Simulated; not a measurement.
# KVF3 (Pm-3m): following an unstable mode

Wanted: the energy along a soft mode of KVF3 (Pm-3m) and the structure at the end.

Program: an electronic-structure code. Level of theory: DFT PBEsol, scalar-relativistic, plane waves, PAW; PAW set soft_1. Results are calculated unless marked as measured.

### 1. The starting structure

It takes space group Pm-3m (No. 221, cubic). The conventional cell has a = 4.090 Å, b = 4.090 Å, c = 4.090 Å, α = 90.00°, β = 90.00°, γ = 90.00°. Nearest to K lie 12 F at 2.89 Å. Nearest to V lie 6 F at 2.05 Å. Nearest to F lie 2 V at 2.05 Å and 4 K at 2.89 Å. Farther neighbours and most contacts between anions are not listed.

### 2. Zone-centre response

The cell comes from relaxations at this level that are not shown. The zone centre is the only wavevector solved here; it holds the modes that light can see, as far as symmetry allows. The response to a homogeneous field gives the Born charges and the dielectric tensor.

input.yaml reads:

```yaml
crystal:
  lattice:
    - [4.0904904254, 4.0904904254, 0.0]
    - [4.0904904254, 0.0, 4.0904904254]
    - [4.0904904254, 0.0, -4.0904904254]
  atoms:
    - { symbol: K, position: [0.0, 0.0, 0.0] }
    - { symbol: K, position: [0.0, 0.5, 0.5] }
    - { symbol: V, position: [0.5, 0.25, 0.75], spin: 2.34 }
    - { symbol: V, position: [0.5, 0.75, 0.25], spin: -2.34 }
    - { symbol: F, position: [0.5, 0.0, 0.0] }
    - { symbol: F, position: [0.5, 0.5, 0.5] }
    - { symbol: F, position: [0.5, 0.0, 0.5] }
    - { symbol: F, position: [0.5, 0.5, 0.0] }
    - { symbol: F, position: [0.0, 0.5, 0.0] }
    - { symbol: F, position: [0.0, 0.0, 0.5] }
kpoints:
  mp_grid: { grid: [8, 8, 8] }
hamiltonian:
  xc: pbesol
  pseudopotentials: { kind: paw, paw: { folder: soft_1 }, xc_functional: pbe }
scf:
  occupations: { method: gaussian, width: 0.02 }
output:
  eigenvalues: true
  populations: true
magnetization:
  spin_polarized: true
phonons:
  method: dfpt
  dielectric: true
  rigid_motions: translations
```

Started as:

```sh
dft run input.yaml --threads 4 --pin off --max-ram 10240MiB --backend cpu --events-out ev --progress --plain --runs-dir out
```

Numbers of over 12 decimals in the logs are rounded to 6 here.

Output:

```text
Engine: dft, aarch64-unknown-linux-gnu
Pseudopotentials: kind: paw
Pseudopotential: K, paw, valence charge 9, recommended cutoff 420 eV (normal), soft_1/K.paw
Pseudopotential: V, paw, valence charge 13, recommended cutoff 420 eV (normal), soft_1/V.paw
Pseudopotential: F, paw, valence charge 7, recommended cutoff 420 eV (normal), soft_1/F.paw
Functional definition: PBEsol
  exchange = pbesol_x
  correlation = pbesol_c
Crystal: 10 atoms, lattice volume = 136.885 Å³
Basis set: ecut = 420 eV, 2685 PW (Γ), exchange–correlation on 80×80×80 points (8 copies of the dense FFT grid, shifted against one another)
Bands: 56, of which v1, the nominal top of the filled ones, is band 43 counted from 1 (42 counted from 0)
Symmetry: 48 space group operations
Space group: Fm-3m (ITA 225), of the structure as read, at distance tolerance 5.2e-5 Å
Magnetic group: BNS 225.121 (UNI 1623), of the structure as read, at distance tolerance 5.2e-5 Å
k-points: 29 of 512
Non-local potential: K, projectors of the file, l = 0: 3, l = 1: 2, l = 2: 2
Non-local potential: V, projectors of the file, l = 0: 3, l = 1: 2, l = 2: 3, l = 3: 1
Non-local potential: F, projectors of the file, l = 0: 2, l = 1: 2, l = 2: 1
PAW form: soft (Blöchl's): semilocal exchange-correlation on the pseudo side does not see the compensation charge
PAW frozen core: K, regenerated for the run's functional, and the local potential with it (the file was generated under x = pbe(κ = 0.804, μ = 0.219515), c = pbe(β = 0.066725))
PAW frozen core: V, regenerated for the run's functional, and the local potential with it (the file was generated under x = pbe(κ = 0.804, μ = 0.219515), c = pbe(β = 0.066725))
PAW frozen core: F, regenerated for the run's functional, and the local potential with it (the file was generated under x = pbe(κ = 0.804, μ = 0.219515), c = pbe(β = 0.066725))
PAW one-centre angular grid: K, 110 points (default); XC on 64 Gauss nodes
PAW one-centre angular grid: V, 590 points (default); XC on 64 Gauss nodes
PAW one-centre angular grid: F, 110 points (default); XC on 64 Gauss nodes
Initial density: superposition of atomic densities (chi_scale 0.1, normalization cell, long waves kept (reshape's long-wave potential 0.00 eV rms))
Starting moments: Σ|m| = 4.68 μB on 2 of 10 sites
Starting magnetic order: antiferromagnet; a translation exchanges its spin sublattices: spin-degenerate at every k-point
Initial wavefunctions: pseudopotential atomic-orbital guess
Functional: x = pbesol(κ = 0.804, μ = 0.123457), c = pbesol(β = 0.046)
SCF 1 converged in 10 iterations: F = -13614.598773 eV  dr2 = 1.92e-8
  greatest PAW one-centre occupation: 0.999 electrons in one spin orbital (limit 2), on the V atom at site 3 (counted from 0), in its partial waves of l = 0
a single point of the input's cell can leave the moments in the input for a lower state (scf.lower_state_search): this run first made a single point of its cell. This run's own SCFs start from the density of the state that the single point found, with the moments in the input. The single point stayed on the moments in the input.
k-points: 260 of 512 (irreducible under 1 space group operation, time reversal used)
Initial density: read from a saved state, or passed on in memory by an earlier SCF of this step, an earlier step, the calling program or the single point that the run made first
Stability of the state it starts from, as read at its close in the collinear treatment: not read negative (Ritz values of 1 − χ₀K, real part plus size of imaginary part, from 0.90 to 0.99, by its mixing steps under the symmetry group of the SCF that read it); its run was given moments
Starting moments: Σ|m| = 4.68 μB on 2 of 10 sites; this step starts from the density that it was given
iter 1 solved again at ethr=1.43e-7 eV; its pass at ethr=3.10e-3 eV (dr2=1.23e-4 eV) is discarded
SCF iter   1: F=—  HF=-13614.598772 eV  |F-HF|=—  |Δ(HF+E_count)|=         —  Δρ=1.47e-6 (↑1.47e-6 ↓1.47e-6)  dr2=1.97e-8  dr2_m=9.70e-11  M=0.000 μB ∫|m|=5.835 μB  β_m=0.65  ethr=1.43e-7  ⟨swp⟩=3.0  Hψ=89673  notcnv=0
eigensolver tolerance schedule: the retry pair's looser diagonalisation over-reported the residual by 6233.52 of it (diagonalisation noise at 0.40 of the residual, at the tolerance the schedule requests for it); recorded, not acted on — ethr = c·dr2/N_el stays at c = 1.0e-1
preconditioner: auto → Resta (q_TF=auto, 2.525 Å⁻¹)  ε∞=4.0  [insulator: Δε(μ)=1.277 eV  Ē_g=14.937 eV  σ=0.020 eV  W_gap=1.00  n_scr=26 (ndim 8)  ℏωp=25.8 eV  f_vac=0.055  D(μ)=0.00/eV (n_scr^D=0)  ε∞_Penn≈4.0]
spin=Collinear: Resta preconditioning applied to the charge; magnetization (m = ρ↑ − ρ↓) channel mixes plain (no charge-response kernel on spin).
SCF iter   2: F=—  HF=-13614.598773 eV  |F-HF|=—  |Δ(HF+E_count)|=   7.27e-7  Δρ=8.84e-7 (↑8.84e-7 ↓8.84e-7)  dr2=6.91e-9  dr2_m=2.91e-11  M=0.000 μB ∫|m|=5.835 μB  β_m=0.65  ethr=2.29e-11  ⟨swp⟩=3.0  Hψ=26663  notcnv=0
SCF iter   3: F=—  HF=-13614.598773 eV  |F-HF|=—  |Δ(HF+E_count)|=   1.14e-8  Δρ=3.99e-7 (↑3.99e-7 ↓3.99e-7)  dr2=5.13e-10  dr2_m=1.60e-11  M=0.000 μB ∫|m|=5.835 μB  β_m=0.66  ethr=8.03e-12  ⟨swp⟩=2.0  Hψ=21616  notcnv=0
SCF iter   4: F=—  HF=-13614.598773 eV  |F-HF|=—  |Δ(HF+E_count)|=  3.60e-10  Δρ=1.09e-7 (↑1.09e-7 ↓1.09e-7)  dr2=5.78e-11  dr2_m=2.54e-13  M=0.000 μB ∫|m|=5.835 μB  β_m=0.70  ethr=1.00e-12  ⟨swp⟩=2.0  Hψ=21466  notcnv=0
SCF iter   5: F=-13614.598773 eV  HF=-13614.598773 eV  |F-HF|=7.28e-12  |Δ(HF+E_count)|=  6.55e-11  Δρ=4.34e-8 (↑4.34e-8 ↓4.34e-8)  dr2=5.77e-12  dr2_m=6.88e-13  M=0.000 μB ∫|m|=5.835 μB  ethr=1.00e-12  ⟨swp⟩=4.0  Hψ=53902  notcnv=0
SCF 2 converged in 5 iterations: F = -13614.598773 eV  dr2 = 5.77e-12
DFPT response loops at Γ: preconditioner auto → Resta (q_TF=auto, 2.525 Å⁻¹)  ε∞=6.9 (no band partly filled); β = 1.00, the filter's whole step (`scf.mixing.beta` (0.30) is not read by the response loops at its default; to damp them type it under 1.00, their step now; it binds the ground state too); Broyden in place of MSR1
the run's response loops start from zero, take more passes and end by a threshold: the memory limit or budget leaves too little room for the subspace of the ground state's own states beside the solves, or none could be made (phonons.method)
WARN: field response: ε∞, Z* and everything formed from them stand on the 8×8×8 k-mesh, whose period is 51.30 times the interband length at k = (0.0000, 0.0000, -0.5000) (spin ↑), direct gap 2.248 eV, 14 or more, which is no proof that they serve; for the points inside a basis there was no room: the run's memory limit does not hold the making of the basis
SCF converged after 5 iterations
Magnetization: 0.0000 μB (43.0000 up, 43.0000 down)
Absolute magnetization: 5.8265 μB (∫|ρ↑−ρ↓|, with the PAW one-centre terms)
Spin contamination: 2.8774 ħ² per cell (⟨S²⟩ above its minimum at these occupations)
Per-site moments (μB) at R_I (Å): [(-5.080178235263126e-17, 1.193121), (5.0801782352631274e-17, 1.193121), (2.131766, 0.843664), (-2.131766, 0.843664), (2.7730201343671794e-17, 0.843664), (-2.773020134367174e-17, 0.843664), (2.6689241035668692e-17, 0.843664), (-2.6689241035668705e-17, 0.843664), (3.79504904943713e-17, 0.843664), (-3.7950490494371275e-17, 0.843664)]
Free energy (F): -13614.598773 eV
Harris-Foulkes:  -13614.598773 eV  (|F-HF|=7.28e-12)
Internal energy: -13614.598773 eV  (E = F + TS)
E sigma→0 (E₀):  -13614.598773 eV
Fermi energy:    9.658562 eV
--- Per-component energies (eV) ---
  E_band       = -795.051929
  E_kinetic    = 2289.071942
  E_local      = -7477.696170  (includes V_loc(G=0)·N_el)
  E_nonlocal   = 732.273583
  E_hartree    = 2898.368310
  E_xc         = -949.307992
  E_vxc        = -1203.581414  (∫ρ·V_xc dr)
  E_paw        = -4919.817599  (= ΣΔE_a)
  E_vpaw       = -931.862432  (= ΣTr[D̂ρ^β])
  E_aug_tail   = 0.005892  (compensation charges beyond the density's cutoff)
  E_ewald      = -6188.266526
  E_core_change = 0.769785  (= ΣΔE_core)
  E_smearing   = -0.000000  (= −TS)
  E_closure    = 0.000000  (closes the sum)
  Σ components = -13614.598773   (vs F -13614.598773, Δ=0.00e0)
--- Band table (eV; the first three rows and the last of 520) ---
  k-point 0 ↑: bands = [... 39 lower, 3.0986, 8.7545, 8.7545, 8.7545, 10.2964, 10.6409, 10.6409, 11.7358, ... 9 higher]
  k-point 1 ↑: bands = [... 39 lower, 3.0757, 8.7829, 8.7846, 8.7846, 10.4910, 10.7074, 10.7074, 11.7032, ... 9 higher]
  k-point 2 ↑: bands = [... 39 lower, 3.0114, 8.8494, 8.8559, 8.8559, 10.8839, 10.8839, 11.0220, 11.6526, ... 9 higher]
  k-point 259 ↓: bands = [... 39 lower, 3.0817, 8.8056, 9.0198, 9.0198, 10.6863, 10.8163, 11.7032, 11.7032, ... 9 higher]
--- Phonons (Γ-DFPT): 5 representative perturbations + reference, on 260 of 512 k-points (Σ response iterations 40) ---
  k mesh reduced under 1 symmetry operation, with k and −k counted as one. Each operation leaves every solved perturbation unchanged. A smaller set is not considered because the run solves the response to a homogeneous field
  ASR residual: 1.113e-4 → 0.000e0 eV/Å²; symmetrization residual: 1.083e-5 eV/Å²
  ASR residual per site (eV/Å²): 5.93e-5 5.93e-5 1.11e-4 1.11e-4 1.28e-5 1.28e-5 1.28e-5 1.28e-5 1.28e-5 1.28e-5
  Γ frequencies (cm⁻¹): -13.37 -13.37 -13.37 0.00 0.00 0.00 108.38 108.38 108.38 111.54 111.54 111.54 168.27 168.27 168.27 186.94 186.94 186.94 221.28 221.28 221.28 313.55 313.55 313.55 452.84 452.84 474.26 474.26 474.26 529.68
  ε∞ (high-frequency dielectric tensor):
        2.921152     0.000000     0.000000
        0.000000     2.921152    -0.000000
       -0.000000    -0.000000     2.921152
  softest optical mode at Γ: -13.37 cm⁻¹; the repairs (sum rule, projections) moved no ω² at Γ by more than (2.29 cm⁻¹)²
  Born effective charges Z* (e; rows j = field, columns β = displacement):
    site 0:
         1.25332   -0.00000    0.00000
        -0.00000    1.25332    0.00000
         0.00000    0.00000    1.25332
    site 1:
         1.25332    0.00000    0.00000
        -0.00000    1.25332    0.00000
        -0.00000   -0.00000    1.25332
    site 2:
         2.15293   -0.00000    0.00000
         0.00000    2.15293   -0.00000
         0.00000    0.00000    2.15293
    site 3:
         2.15293   -0.00000   -0.00000
         0.00000    2.15293   -0.00000
        -0.00000    0.00000    2.15293
    site 4:
        -0.67396    0.00000   -0.00000
        -0.00000   -0.67396   -0.00000
         0.00000   -0.00000   -2.05834
    site 5:
        -0.67396    0.00000   -0.00000
        -0.00000   -0.67396   -0.00000
         0.00000   -0.00000   -2.05834
    site 6:
        -2.05834    0.00000   -0.00000
        -0.00000   -0.67396   -0.00000
        -0.00000   -0.00000   -0.67396
    site 7:
        -2.05834    0.00000   -0.00000
         0.00000   -0.67396   -0.00000
        -0.00000   -0.00000   -0.67396
    site 8:
        -0.67396    0.00000   -0.00000
         0.00000   -2.05834   -0.00000
        -0.00000    0.00000   -0.67396
    site 9:
        -0.67396    0.00000   -0.00000
        -0.00000   -2.05834   -0.00000
        -0.00000   -0.00000   -0.67396
  Z* charge neutrality: 6.208e-6 e pre-enforcement
  k-mesh period / interband length: 46.3 Å / 0.90 Å = 51.30 at k = (0.0000, 0.0000, -0.5000) (spin ↑), direct gap 2.248 eV — 14 or more, which is no proof of convergence
  optical modes at Γ without the LO–TO term, one row a degenerate level:
      ω (cm⁻¹)  modes    IR ((D/Å)²/amu)
        -13.37      3             0.0000
        108.38      3             8.3782
        111.54      3             0.0000
        168.27      3             0.0000
        186.94      3             0.0000
        221.28      3             3.7953
        313.55      3             0.0000
[...]
optical modes at Γ + LO–TO along q̂ = [1.0000, 0.0000, 0.0000]:
      ω (cm⁻¹)  modes    IR ((D/Å)²/amu)
[...]
optical modes at Γ + LO–TO along q̂ = [0.0000, 1.0000, 0.0000]:
      ω (cm⁻¹)  modes    IR ((D/Å)²/amu)
[...]
optical modes at Γ + LO–TO along q̂ = [0.0000, 0.0000, 1.0000]:
      ω (cm⁻¹)  modes    IR ((D/Å)²/amu)
[...]
108.38      2             5.5855
        111.54      3             0.0000
        144.72      1             1.0049
        168.27      3             0.0000
        186.94      3             0.0000
        221.28      2             2.5302
        234.61      1             0.9688
        313.55      3             0.0000
        452.84      2             0.0000
        474.26      2            28.9810
        529.68      1             0.0000
        555.51      1            16.5746
--- Löwdin populations: 10 sites ---
  site symbol       q [e]    m [muB]
     0      K      8.1659     0.0000
     1      K      8.1659     0.0000
     2      V     11.8951     2.8399
     3      V     11.8951    -2.8399
     4      F      7.5952     0.0000
     5      F      7.5952     0.0000
     6      F      7.5952     0.0000
     7      F      7.5952     0.0000
     8      F      7.5952     0.0000
     9      F      7.5952     0.0000
  spilling = 0.003569 (of n_electrons = 86.000000)
```

It took 28 min on 4 threads of Arm Neoverse V1, shared host; peak memory 8.7 GiB; 1.9 h of CPU time.

This step gave:

```yaml
absolute_magnetization: 5.826 μB
gap_on_the_k_mesh: 1.277 eV
volume_per_atom: 13.69 Å³
gap_by_spin: 1.277, 1.277 eV
sum_rule_residual_before_enforcement: 1.11e-4 eV/Å²
miss_of_the_charge_sum_rule: 6.21e-6 e
highest_optical_mode_at_the_zone_centre_no_lo_to_term: 529.7 cm⁻¹
lowest_optical_zone_centre_mode: -13.37 cm⁻¹
mean_high_frequency_dielectric_constant: 2.921
largest_born_charge_third_of_the_trace: 2.153 e
top_of_the_zone_centre_spectrum_with_the_field: 555.5 cm⁻¹
```

Without the LO-TO term. Patterns of degenerate modes are one choice out of their space. The modes at Γ (shares of kinetic energy by element, %) (negative means imaginary):

```
mode  frequency (cm⁻¹)  K %  V %  F %
   1             -13.4    0    0  100
   2             -13.4    0    0  100
   3             -13.4    0    0  100
   4               0.0   27   35   39
   5               0.0   27   35   39
   6               0.0   27   35   39
   7             108.4   73   11   16
   8             108.4   73   11   16
   9             108.4   73   11   16
  10             111.5   99    0    1
  11             111.5   99    0    1
  12             111.5   99    0    1
  13             168.3    0    0  100
  14             168.3    0    0  100
  15             168.3    0    0  100
  16             186.9    1    0   99
  17             186.9    1    0   99
  18             186.9    1    0   99
  19             221.3    0   27   73
  20             221.3    0   27   73
  21             221.3    0   27   73
  22             313.6    0  100    0
  23             313.6    0  100    0
  24             313.6    0  100    0
  25             452.8    0    0  100
  26             452.8    0    0  100
  27             474.3    0   28   72
  28             474.3    0   28   72
  29             474.3    0   28   72
  30             529.7    0    0  100
```

Displacements in mode 3 (-13.4 cm⁻¹), the largest set to 1:
```
K1   0.00  0.00  0.00
K2   0.00  0.00  0.00
V3   0.00  0.00  0.00
V4   0.00  0.00  0.00
F5  -0.27  0.02  0.00
F6   0.27 -0.02  0.00
F7   0.00 -1.00  0.27
F8   0.00  1.00 -0.27
F9   1.00  0.00 -0.02
F10 -1.00  0.00  0.02
```

Displacements in mode 13 (168.3 cm⁻¹), the largest set to 1:
```
K1   0.00  0.00  0.00
K2   0.00  0.00  0.00
V3   0.00  0.00  0.00
V4   0.00  0.00  0.00
F5  -1.00  0.41  0.00
F6  -1.00  0.41  0.00
F7   0.00 -0.41  0.23
F8   0.00 -0.41  0.23
F9   1.00  0.00 -0.23
F10  1.00  0.00 -0.23
```

Before it was imposed, the acoustic sum rule was missed by 1.1e-4 eV/Å² and the charge sum rule by 6.2e-6 e. Small misses are needed for a sound result but don't prove that mesh and cutoff are converged. The lowest optical mode is imaginary, 13.4i cm⁻¹, so the energy falls along it.

(Continued in part 2 of 2.)

[Logs are printed without paths, hosts, clocks, repeated set-up lines and the standing remarks that a program may print on its own settings, such as how far it seeks lower states.]

[Hosts, paths, dates, database ids (printed as entryN), source tags and the programs' standing remarks are cut or masked in the printed files.]
